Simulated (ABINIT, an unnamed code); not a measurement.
**SnSe2 (P-3m1): bands and cutoff in G0W0 with ABINIT**

Wanted: a converged G0W0 gap of SnSe2 (P-3m1), or an estimate of the limit.

Program: ABINIT 10.8.3. Level of theory: PBE and many-body steps on it, plane waves. Results are calculated unless marked as measured.

### 1. Set-up

Symmetry: P-3m1, No. 164, trigonal system. Conventional cell: a = 3.811 Å, b = 3.811 Å, c = 6.136 Å, α = 90.00°, β = 90.00°, γ = 120.00°. Nearest to Sn lie 6 Se at 2.68 Å. Nearest to Se lie 3 Sn at 2.68 Å. Farther neighbours and most contacts between anions are not listed.

The cell and positions come from the Crystallography Open Database and are kept as given unless a step says otherwise.

### 2. Empty states on the mesh, 3×3×2 mesh, 582 bands

This step: ABINIT 10.8.3; DFT, PBE, plane waves, norm-conserving pseudopotentials.

The sums over transitions need many empty states on a uniform mesh; this step solves for them.

The input, run.abi:

```
acell 3*1.0 Angstrom
rprim 
  3.810999999987 0.000000000003 0.000000000000
  -1.905499999996 3.300422813810 0.000000000000
  0.000000000000 0.000000000000 6.136000000000
ntypat 2
znucl 50 34
natom 3
typat 1 2 2
xred 
  0.000000000000 0.000000000000 0.000000000000
  0.333333333333 0.666666666667 0.249000000000
  0.666666666667 0.333333333333 0.751000000000
pp_dirpath "pseudos"
pseudos "Sn.upf, Se.upf"
ecut 48
ngkpt 3 3 2
nshiftk 1
shiftk 0 0 0
kptopt 1
chksymbreak 0
iscf -2
irdden 1
istwfk *1
nband 582
nbdbuf 52
tolwfr 1e-09
nstep 60
prtvol 0
indata_prefix "in"
outdata_prefix "out"
tmpdata_prefix "tmp"
```

The run is started by

```
> OMP_NUM_THREADS=1 mpirun -n 4 abinit run.abi > log
```

Numbers of over 12 decimals in the logs are rounded to 6 here.

Output:

```text
.Version 10.8.3 of ABINIT. v10.8.2 released Aug 2026.

 Symmetries : space group P-3 m 1 (#164); Bravais hP (primitive hexag.)
[... echo of the input left out ...]
== DATASET  1 ==================================================================
-   mpi_nproc: 4, omp_nthreads: 1 (-1 if OMP is not activated)

--- !DatasetInfo
iteration_state: {dtset: 1, }
dimensions: {natom: 3, nkpt: 6, mband: 582, nsppol: 1, nspinor: 1, nspden: 1, mpw: 8305, }
cutoff_energies: {ecut:  48.0, pawecutdg:  -1.0, }
[...]
7.39836    7.39837    7.42082    7.42083    7.44429    7.44429    7.47015    7.49919
   7.51970    7.52100    7.52111    7.53902    7.53989    7.55459    7.55527    7.55979
   7.56268    7.56476    7.58445    7.61740    7.61889    7.63468
 prteigrs : prtvol=0 or 1, do not print more k-points.

== END DATASET(S) ==============================================================
================================================================================

 -outvars: echo values of variables after computation  --------
            nband         582
             nkpt           6
          spgroup         164
 [... the other variables as echoed above ...]

 Calculation completed.
```

It took 14 min on 4 MPI ranks of Arm Neoverse V1, shared host; peak memory 0.89 GiB; 57 min of CPU time.

This step gave:

* gap: 1.100 eV
* k of the valence top: 0, 0, 0
* k of the conduction bottom: 0, 0, 0
* least direct gap: 1.100 eV
* k points computed: 6
* lowest point of the top converged band, above the valence top: 186.9134 eV

On this mesh the gap is 1.100 eV.

The density comes from a self-consistent run that is not shown.

### 3. Screening, 3×3×2 mesh, 96 bands, screening to 95.2 eV

The RPA dielectric matrix is built and inverted for each q.

This step: RPA screening on PBE, plane waves, norm-conserving pseudopotentials.

run.abi, as its differences from that of step 2:

```diff
@@ -21,10 +21,11 @@
 chksymbreak 0
-iscf -2
-irdden 1
 istwfk *1
-nband 582
-nbdbuf 52
-tolwfr 1e-09
-nstep 60
-prtvol 0
+occopt 1
+irdwfk 1
+optdriver 3
+nband 96
+ecuteps 3.5
+inclvkb 2
+awtr 1
+symchi 1
 indata_prefix "in"
```

Output:

```text
.Version 10.8.3 of ABINIT. v10.8.2 released Aug 2026.

 Symmetries : space group P-3 m 1 (#164); Bravais hP (primitive hexag.)
[... echo of the input left out ...]
== DATASET  1 ==================================================================
-   mpi_nproc: 4, omp_nthreads: 1 (-1 if OMP is not activated)

--- !DatasetInfo
iteration_state: {dtset: 1, }
dimensions: {natom: 3, nkpt: 6, mband: 96, nsppol: 1, nspinor: 1, nspden: 1, mpw: 8305, }
cutoff_energies: {ecut:  48.0, pawecutdg:  -1.0, }
electrons: {nelect:   7.00000000E+01, charge:   0.00000000E+00, occopt:   1.00000000E+00, tsmear:   1.00000000E-02, }

 SCREENING: Calculation of the susceptibility and dielectric matrices

 Based on a program developped by R.W. Godby, V. Olevano, G. Onida, and L. Reining.
 Incorporated in ABINIT by V. Olevano, G.-M. Rignanese, and M. Torrent.
.Using double precision arithmetic ; gwpc =  8

[... cell and pseudopotentials left out ...]
--------------------------------------------------------------------------------

 ==== K-mesh for the wavefunctions ====
 Number of points in the irreducible wedge :     6
[... list of points left out ...]
 Together with 12 symmetry operations and time-reversal symmetry
 yields    18 points in the full Brillouin Zone.

 ==== Q-mesh for the screening function ====
 Number of points in the irreducible wedge :     6
[... list of points left out ...]
 Together with 12 symmetry operations and time-reversal symmetry
 yields    18 points in the full Brillouin Zone.

 setmesh: FFT mesh size selected  =    25x   25x   45
          total number of points  =        28125

 vcoul_init : cutoff-mode = AUXILIARY_FUNCTION
 q-points for optical limit:   1
     1)      0.000010    0.000020    0.000030

- screening: taking advantage of time-reversal symmetry
- Maximum band index for partially occupied states nbvw = 35
- Remaining bands to be divided among processors   nbcw = 61
- Number of bands treated by each node ~15

 Number of electrons calculated from density =   70.0000; Expected =   70.0000
 average of density, n =  0.134403
 r_s =    1.2111
 omega_plasma =   35.3638 [eV]

 calculating chi0 at frequencies [eV] :
  1    0.000000E+00    0.000000E+00
  2    0.000000E+00    3.536384E+01

--------------------------------------------------------------------------------
  q-point number  1        q = ( 0.000000, 0.000000, 0.000000) [r.l.u.]
--------------------------------------------------------------------------------
[... chi0 elements left out ...]
 For q-point:  0.000010 0.000020 0.000030
  dielectric constant =  19.4918
  dielectric constant without local fields =  22.2559

  Average fulfillment of the sum rule on Im[epsilon] for q-point    1 :     28.92  [%]
[... wings left out ...]
  q-point number  2        q = ( 0.333333, 0.000000, 0.000000) [r.l.u.]
--------------------------------------------------------------------------------
[... chi0 elements left out ...]
  Average fulfillment of the sum rule on Im[epsilon] for q-point    2 :     31.81  [%]

 [... 4 further q-points ...]
```

It took 31 s on 4 MPI ranks; peak memory 1.1 GiB; 2.1 min of CPU time.

This step gave:

```
ε∞ with local fields, on this mesh, along the program's q direction : 19.49
the same without local fields                                       : 22.26
plasma frequency                                                    : 35.36 eV
plane waves in the screening matrix                                 : 147
```

Local fields lower ε∞ by 12 %. On a Γ-centred mesh this coarse the value itself is usually too large, while a short band sum pulls it down.

### 4. 96 bands, 95.2 eV

The self-energy is evaluated for the states that the input lists, and the levels follow from it, in one-shot runs by the linearised quasiparticle equation.

This step: G0W0 on PBE, plane waves, norm-conserving pseudopotentials.

run.abi, as its differences from that of step 3:

```diff
@@ -24,8 +24,15 @@
 irdwfk 1
-optdriver 3
+optdriver 4
 nband 96
+gwcalctyp 0
+ecutsigx 48
+symsigma 1
+nkptgw 1
+kptgw 
+  0.0000000000 0.0000000000 0.0000000000
+bdgw 
+  33 37
 ecuteps 3.5
-inclvkb 2
-awtr 1
-symchi 1
+irdscr 1
+ppmodel 1
 indata_prefix "in"
```

Output:

```text
.Version 10.8.3 of ABINIT. v10.8.2 released Aug 2026.

 Symmetries : space group P-3 m 1 (#164); Bravais hP (primitive hexag.)
[... echo of the input left out ...]
== DATASET  1 ==================================================================
-   mpi_nproc: 4, omp_nthreads: 1 (-1 if OMP is not activated)

--- !DatasetInfo
iteration_state: {dtset: 1, }
dimensions: {natom: 3, nkpt: 6, mband: 96, nsppol: 1, nspinor: 1, nspden: 1, mpw: 8305, }
cutoff_energies: {ecut:  48.0, pawecutdg:  -1.0, }
electrons: {nelect:   7.00000000E+01, charge:   0.00000000E+00, occopt:   1.00000000E+00, tsmear:   1.00000000E-02, }

 SIGMA: Calculation of the GW corrections

 Based on a program developped by R.W. Godby, V. Olevano, G. Onida, and L. Reining.
 Incorporated in ABINIT by V. Olevano, G.-M. Rignanese, and M. Torrent.
.Using double precision arithmetic ; gwpc =  8

[... cell and pseudopotentials left out ...]
--------------------------------------------------------------------------------

 ==== K-mesh for the wavefunctions ====
 Number of points in the irreducible wedge :     6
[... list of points left out ...]
 Together with 12 symmetry operations and time-reversal symmetry
 yields    18 points in the full Brillouin Zone.

 ==== Q-mesh for screening function ====
 Number of points in the irreducible wedge :     6
[... list of points left out ...]
 Together with 12 symmetry operations and time-reversal symmetry
 yields    18 points in the full Brillouin Zone.

 vcoul_init : cutoff-mode = AUXILIARY_FUNCTION
 q-points for optical limit:   1
     1)      0.000010    0.000020    0.000030
 setmesh: FFT mesh size selected  =    40x   40x   75
          total number of points  =       120000

 Number of electrons calculated from density =   70.0000; Expected =   70.0000
 average of density, n =  0.134403
 r_s =    1.2111
 omega_plasma =   35.3638 [eV]

 === KS Band Gaps ===
  >>>> For spin  1
   Minimum direct gap =   1.0998 [eV], located at k-point      :   0.0000  0.0000  0.0000
   Fundamental gap    =   1.0998 [eV], Top of valence bands at :   0.0000  0.0000  0.0000
                                       Bottom of conduction at :   0.0000  0.0000  0.0000
 SIGMA fundamental parameters:
 PLASMON POLE MODEL  1
 number of plane-waves for SigmaX                 8305
 number of plane-waves for SigmaC and W            147
 number of plane-waves for wavefunctions          8305
 number of bands                                    96
 number of independent spin polarizations            1
 number of spinorial components                      1
 number of k-points in IBZ                           6
 number of q-points in IBZ                           6
 number of symmetry operations                      12
 number of k-points in BZ                           18
 number of q-points in BZ                           18
 number of frequencies for dSigma/dE                 9
 frequency step for dSigma/dE [eV]                0.25
 number of omega for Sigma on real axis              0
 max omega for Sigma on real axis  [eV]           0.00
 zcut for avoiding poles [eV]                     0.10

 EPSILON^-1 parameters (SCR file):
 dimension of the eps^-1 matrix on file            147
 dimension of the eps^-1 matrix used               147
 number of plane-waves for wavefunctions          8305
 number of bands                                    96
 number of q-points in IBZ                           6
 number of frequencies                               2
 number of real frequencies                          1
 number of imag frequencies                          1

 matrix elements of self-energy operator (all in [eV])

 Perturbative Calculation

--- !SelfEnergy_ee
iteration_state: {dtset: 1, }
kpoint     : [   0.000,    0.000,    0.000, ]
spin       : 1
KS_gap     :    1.100
QP_gap     :    1.652
Delta_QP_KS:    0.553
data: !SigmaeeData |
     Band     E0 <VxcDFT>   SigX SigC(E0)      Z dSigC/dE  Sig(E)    E-E0       E
       33   5.249 -14.622 -16.811   2.310   0.789  -0.267 -14.526   0.096   5.345
       34   5.249 -14.622 -16.811   2.310   0.789  -0.267 -14.526   0.096   5.345
       35   5.637 -14.683 -16.739   2.213   0.791  -0.264 -14.559   0.124   5.761
       36   6.737 -13.871 -10.050  -2.986   0.809  -0.235 -13.194   0.677   7.413
       37   8.603 -11.502  -7.047  -3.857   0.813  -0.229 -11.016   0.487   9.090

== END DATASET(S) ==============================================================
================================================================================

 -outvars: echo values of variables after computation  --------
           etotal      0.0000000000E+00
            nband          96
             nkpt           6
          spgroup         164
 [... the other variables as echoed above ...]

 Calculation completed.
```

Elapsed: 5.2 s, on 4 MPI ranks; peak memory 0.38 GiB; 21 s of CPU time.

Numbers from this step:

| Property | Result |
| --- | --- |
| G0W0 gap on the points computed | 1.652 eV |
| starting gap on the mesh | 1.100 eV |
| k of the valence top | 0, 0, 0 |
| k of the conduction bottom | 0, 0, 0 |
| Z at the valence top | 0.791 |
| Z at the conduction bottom | 0.809 |
| least direct G0W0 gap on the computed points | 1.652 eV |

The gap on the mesh goes from 1.10 eV to 1.65 eV, a correction of +0.55 eV.

### 5. Screening, 3×3×2 mesh, 237 bands, screening to 176.9 eV

This step: RPA screening on PBE, plane waves, norm-conserving pseudopotentials.

run.abi, as its differences from that of step 4:

```diff
@@ -24,15 +24,8 @@
 irdwfk 1
-optdriver 4
-nband 96
-gwcalctyp 0
-ecutsigx 48
-symsigma 1
-nkptgw 1
-kptgw 
-  0.0000000000 0.0000000000 0.0000000000
-bdgw 
-  33 37
-ecuteps 3.5
-irdscr 1
-ppmodel 1
+optdriver 3
+nband 237
+ecuteps 6.5
+inclvkb 2
+awtr 1
+symchi 1
 indata_prefix "in"
```

Output:

```text
.Version 10.8.3 of ABINIT. v10.8.2 released Aug 2026.

 Symmetries : space group P-3 m 1 (#164); Bravais hP (primitive hexag.)
[... echo of the input left out ...]
== DATASET  1 ==================================================================
-   mpi_nproc: 4, omp_nthreads: 1 (-1 if OMP is not activated)

--- !DatasetInfo
iteration_state: {dtset: 1, }
dimensions: {natom: 3, nkpt: 6, mband: 237, nsppol: 1, nspinor: 1, nspden: 1, mpw: 8305, }
cutoff_energies: {ecut:  48.0, pawecutdg:  -1.0, }
electrons: {nelect:   7.00000000E+01, charge:   0.00000000E+00, occopt:   1.00000000E+00, tsmear:   1.00000000E-02, }

 SCREENING: Calculation of the susceptibility and dielectric matrices

 Based on a program developped by R.W. Godby, V. Olevano, G. Onida, and L. Reining.
 Incorporated in ABINIT by V. Olevano, G.-M. Rignanese, and M. Torrent.
.Using double precision arithmetic ; gwpc =  8

[... cell and pseudopotentials left out ...]
--------------------------------------------------------------------------------

 ==== K-mesh for the wavefunctions ====
 Number of points in the irreducible wedge :     6
[... list of points left out ...]
 Together with 12 symmetry operations and time-reversal symmetry
 yields    18 points in the full Brillouin Zone.

 ==== Q-mesh for the screening function ====
 Number of points in the irreducible wedge :     6
[... list of points left out ...]
 Together with 12 symmetry operations and time-reversal symmetry
 yields    18 points in the full Brillouin Zone.

 setmesh: FFT mesh size selected  =    27x   27x   50
          total number of points  =        36450

 vcoul_init : cutoff-mode = AUXILIARY_FUNCTION
 q-points for optical limit:   1
     1)      0.000010    0.000020    0.000030

- screening: taking advantage of time-reversal symmetry
- Maximum band index for partially occupied states nbvw = 35
- Remaining bands to be divided among processors   nbcw = 202
- Number of bands treated by each node ~50

 Number of electrons calculated from density =   70.0000; Expected =   70.0000
 average of density, n =  0.134403
 r_s =    1.2111
 omega_plasma =   35.3638 [eV]

 calculating chi0 at frequencies [eV] :
  1    0.000000E+00    0.000000E+00
  2    0.000000E+00    3.536384E+01

--------------------------------------------------------------------------------
  q-point number  1        q = ( 0.000000, 0.000000, 0.000000) [r.l.u.]
--------------------------------------------------------------------------------
[... chi0 elements left out ...]
 For q-point:  0.000010 0.000020 0.000030
  dielectric constant =  19.5683
  dielectric constant without local fields =  22.2856

  Average fulfillment of the sum rule on Im[epsilon] for q-point    1 :     51.59  [%]
[... wings left out ...]
  q-point number  2        q = ( 0.333333, 0.000000, 0.000000) [r.l.u.]
--------------------------------------------------------------------------------
[... chi0 elements left out ...]
  Average fulfillment of the sum rule on Im[epsilon] for q-point    2 :     54.41  [%]

 [... 4 further q-points ...]
```

It took 2.3 min on 4 MPI ranks; peak memory 1.8 GiB.

This step gave:

| Property | Result |
| --- | --- |
| ε∞ with local fields, on this mesh, along the program's q direction | 19.57 |
| the same without local fields | 22.29 |
| plasma frequency | 35.36 eV |
| plane waves in the screening matrix | 391 |

(Continued in part 2 of 2.)

[Paths, hosts, dates, memory and timing lines, banners, echoed tables and standing remarks are left out of the program output.]

[Logs are printed without paths, hosts, clocks, repeated set-up lines and the standing remarks that a program may print on its own settings, such as how far it seeks lower states.]

[Runs of the session that timed out or met a known fault of the program may be left out.]

[Hosts, paths, dates, database ids (printed as entryN), source tags and the programs' standing remarks are cut or masked in the printed files.]

[G0W0 gaps are taken among the corrected bands and points alone; a level outside them can change the order at an edge.]

[Where the unnamed code stands beside ABINIT at settings called matched, ABINIT's density can come from a denser mesh and the files from another edition; pairs whose starting gaps differed by over 0.03 eV were left out, so agreement reads better than it is.]
